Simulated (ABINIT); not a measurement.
# RbH (Fm-3m): G0W0 in ABINIT against the exchange cutoff

How does the gap of RbH (Fm-3m) converge in the exchange cutoff?

Calculated with ABINIT 10.8.3; LDA and many-body steps on it, plane waves.

This is a report of a sequence of runs, with most program output left out.

The database entry behind the starting cell differs from later determinations by our own check (0.1 to 0.3 % short, probably kX units), so it need not match the best structure at ambient conditions.

## Step 1: Set-up

It takes space group Fm-3m (No. 225, cubic). The conventional cell has a = 6.037 Å, b = 6.037 Å, c = 6.037 Å, α = 90.00°, β = 90.00°, γ = 90.00°. Nearest to Rb lie 6 H at 3.02 Å. H has 6 Rb at 3.02 Å nearest. Farther neighbours are not listed.

Coordinates:

```cif
data_structure
_symmetry_space_group_name_H-M 'P 1'
_symmetry_Int_Tables_number 1
_cell_length_a 4.2688
_cell_length_b 4.2688
_cell_length_c 4.2688
_cell_angle_alpha 60.000
_cell_angle_beta 60.000
_cell_angle_gamma 60.000
_cell_volume 55.01
loop_
_atom_site_label
_atom_site_type_symbol
_atom_site_fract_x
_atom_site_fract_y
_atom_site_fract_z
_atom_site_occupancy
Rb1 Rb 0.00000 0.00000 0.00000 1
H2 H 0.50000 0.50000 0.50000 1
```

The cell and positions come from the Crystallography Open Database and are kept as given unless a step says otherwise.

## Step 2: Screening, 4×4×4 mesh, 36 bands, screening to 106.1 eV

This step: ABINIT 10.8.3; RPA screening on LDA, plane waves, norm-conserving pseudopotentials.

The RPA dielectric matrix is built and inverted for each q.

Input file run.abi:

```
acell 3*1.0 Angstrom
rprim 
  0.000000000000 3.018500000000 3.018500000000
  3.018500000000 0.000000000000 3.018500000000
  3.018500000000 3.018500000000 0.000000000000
ntypat 2
znucl 37 1
natom 2
typat 1 2
xred 
  0.000000000000 0.000000000000 0.000000000000
  0.500000000000 0.500000000000 0.500000000000
pp_dirpath "pseudos"
pseudos "Rb.upf, H.upf"
ecut 31
ngkpt 4 4 4
nshiftk 1
shiftk 0 0 0
kptopt 1
chksymbreak 0
istwfk *1
occopt 1
irdwfk 1
optdriver 3
nband 36
ecuteps 3.9
inclvkb 2
awtr 1
symchi 1
indata_prefix "in"
outdata_prefix "out"
tmpdata_prefix "tmp"
```

Launch:

```sh
> OMP_NUM_THREADS=1 mpirun -n 4 abinit run.abi > log
```

Run time: 4 s. Hardware: 4 MPI ranks of Arm Neoverse V2, shared host; peak memory 0.47 GiB.

Numbers from this step:

| Item | Value |
| --- | --- |
| ε∞ with local fields, on this mesh, along the program's q direction | 2.898 |
| the same without local fields | 3.317 |
| plasma frequency | 15.83 eV |
| plane waves in the screening matrix | 137 |

Local fields lower ε∞ by 13 %.

## Step 3: 3.1 Ha

This step: G0W0 on LDA, plane waves, norm-conserving pseudopotentials.

Changes to run.abi since step 2:

```diff
@@ -23,8 +23,17 @@
 irdwfk 1
-optdriver 3
+optdriver 4
 nband 36
+gwcalctyp 0
+ecutsigx 3.1
+symsigma 1
+nkptgw 2
+kptgw 
+  0.5000000000 0.0000000000 0.0000000000
+  0.0000000000 0.0000000000 0.0000000000
+bdgw 
+  3 8
+  2 9
 ecuteps 3.9
-inclvkb 2
-awtr 1
-symchi 1
+irdscr 1
+ppmodel 1
 indata_prefix "in"
```

Run time: 2.7 s. Hardware: 4 MPI ranks; peak memory 0.12 GiB.

This step gave:

* G0W0 gap on the points computed: 4.895 eV
* starting gap on the mesh: 2.536 eV
* k of the valence top: 0.5, 0, 0
* k of the conduction bottom: 0.5, 0, 0
* Z at the valence top: 0.783
* Z at the conduction bottom: 0.838
* least direct G0W0 gap on the computed points: 4.895 eV

## Step 4: 6.2 Ha

Changes to run.abi since step 3:

```diff
@@ -26,3 +26,3 @@
 gwcalctyp 0
-ecutsigx 3.1
+ecutsigx 6.2
 symsigma 1
```

Wall time 3 s (4 MPI ranks); peak memory 0.39 GiB.

This step gave:

```yaml
g0w0_gap_on_the_points_computed: 4.936 eV
starting_gap_on_the_mesh: 2.536 eV
k_of_the_valence_top: 0.5, 0, 0
k_of_the_conduction_bottom: 0.5, 0, 0
z_at_the_valence_top: 0.783
z_at_the_conduction_bottom: 0.838
least_direct_g0w0_gap_on_the_computed_points: 4.936 eV
```

## Step 5: 12.4 Ha

The self-energy is evaluated for the states that the input lists, and the levels follow from it, in one-shot runs by the linearised quasiparticle equation.

Changes to run.abi since step 4:

```diff
@@ -26,3 +26,3 @@
 gwcalctyp 0
-ecutsigx 6.2
+ecutsigx 12.4
 symsigma 1
```

Elapsed: 3.1 s, on 4 MPI ranks; peak memory 0.51 GiB.

This step gave:

| Item | Value |
| --- | --- |
| G0W0 gap on the points computed | 4.944 eV |
| starting gap on the mesh | 2.536 eV |
| k of the valence top | 0.5, 0, 0 |
| k of the conduction bottom | 0.5, 0, 0 |
| least direct G0W0 gap on the computed points | 4.944 eV |

The gap on the mesh goes from 2.54 eV to 4.94 eV, a correction of +2.41 eV.

## Step 6: 21.7 Ha

Changes to run.abi since step 5:

```diff
@@ -26,3 +26,3 @@
 gwcalctyp 0
-ecutsigx 12.4
+ecutsigx 21.7
 symsigma 1
```

Wall time 3.2 s (4 MPI ranks); peak memory 0.59 GiB.

This step gave:

```
G0W0 gap on the points computed              : 4.944 eV
starting gap on the mesh                     : 2.536 eV
k of the valence top                         : 0.5, 0, 0
k of the conduction bottom                   : 0.5, 0, 0
least direct G0W0 gap on the computed points : 4.944 eV
```

Against the run before, the gap moves by +0.000 eV.

## Step 7: 31 Ha

Changes to run.abi since step 6:

```diff
@@ -26,3 +26,3 @@
 gwcalctyp 0
-ecutsigx 21.7
+ecutsigx 31
 symsigma 1
```

Run time: 3.4 s. Hardware: 4 MPI ranks; peak memory 0.5 GiB; 13 s of CPU time.

This step gave:

| Quantity | Value |
| --- | --- |
| G0W0 gap on the points computed | 4.944 eV |
| starting gap on the mesh | 2.536 eV |
| k of the valence top | 0.5, 0, 0 |
| k of the conduction bottom | 0.5, 0, 0 |
| least direct G0W0 gap on the computed points | 4.944 eV |

Against the run before, the gap moves by +0.000 eV.

## Step 8: Side by side

Times are wall times on 4 MPI ranks of Arm Neoverse V2, shared host, good to a factor of about two. A run's time includes the screening step that it read.

| run | mesh | bands | screening cutoff (eV) | DFT gap (eV) | gap on the mesh (eV) | direct (eV) | ε∞ used | time |
| --- | --- | --- | --- | --- | --- | --- | --- | --- |
| 3.1 Ha | 4×4×4 | 36 | 106.1 | 2.536 | 4.895 | 4.895 | 2.90 | 6.7 s |
| 6.2 Ha | 4×4×4 | 36 | 106.1 | 2.536 | 4.936 | 4.936 | 2.90 | 7 s |
| 12.4 Ha | 4×4×4 | 36 | 106.1 | 2.536 | 4.944 | 4.944 | 2.90 | 7.1 s |
| 21.7 Ha | 4×4×4 | 36 | 106.1 | 2.536 | 4.944 | 4.944 | 2.90 | 7.2 s |
| 31 Ha | 4×4×4 | 36 | 106.1 | 2.536 | 4.944 | 4.944 | 2.90 | 7.3 s |

## Step 9: Summary of results

```json
{"3.1 Ha": "4.895 eV", "6.2 Ha": "4.936 eV", "12.4 Ha": "4.944 eV", "21.7 Ha": "4.944 eV", "31 Ha": "4.944 eV", "known limits": "not at the basis limit; no spin-orbit coupling"}
```

**Reading.** The setting moved: exchange cutoff. From 3.1 Ha to 31 Ha the gap moves by +0.05 eV. It holds to 0.03 eV from 6.2 Ha on. Bands and screening cutoff are coupled, so a series along one setting does not show full convergence. Below the screening cutoff the correlation part is cut too. Bands and cutoff are finite, so the gap is not at the basis limit. The miss can reach some tenths of an eV and take either sign; the mesh is an error of its own. In the G0W0 runs levels were corrected at 2 k points alone, so a gap called «on the mesh» is the least over those, and an edge elsewhere would be missed. The many-body steps are scalar-relativistic: spin-orbit coupling is not in them.

[Paths, hosts, dates, memory and timing lines, banners, echoed tables and standing remarks are left out of the program output.]

[Logs are printed without paths, hosts, clocks, repeated set-up lines and the standing remarks that a program may print on its own settings, such as how far it seeks lower states.]

[Runs of the session that timed out or met a known fault of the program may be left out.]

[Hosts, paths, dates, database ids (printed as entryN), source tags and the programs' standing remarks are cut or masked in the printed files.]

[G0W0 gaps are taken among the corrected bands and points alone; a level outside them can change the order at an edge.]

[Where the unnamed code stands beside ABINIT at settings called matched, ABINIT's density can come from a denser mesh and the files from another edition; pairs whose starting gaps differed by over 0.03 eV were left out, so agreement reads better than it is.]
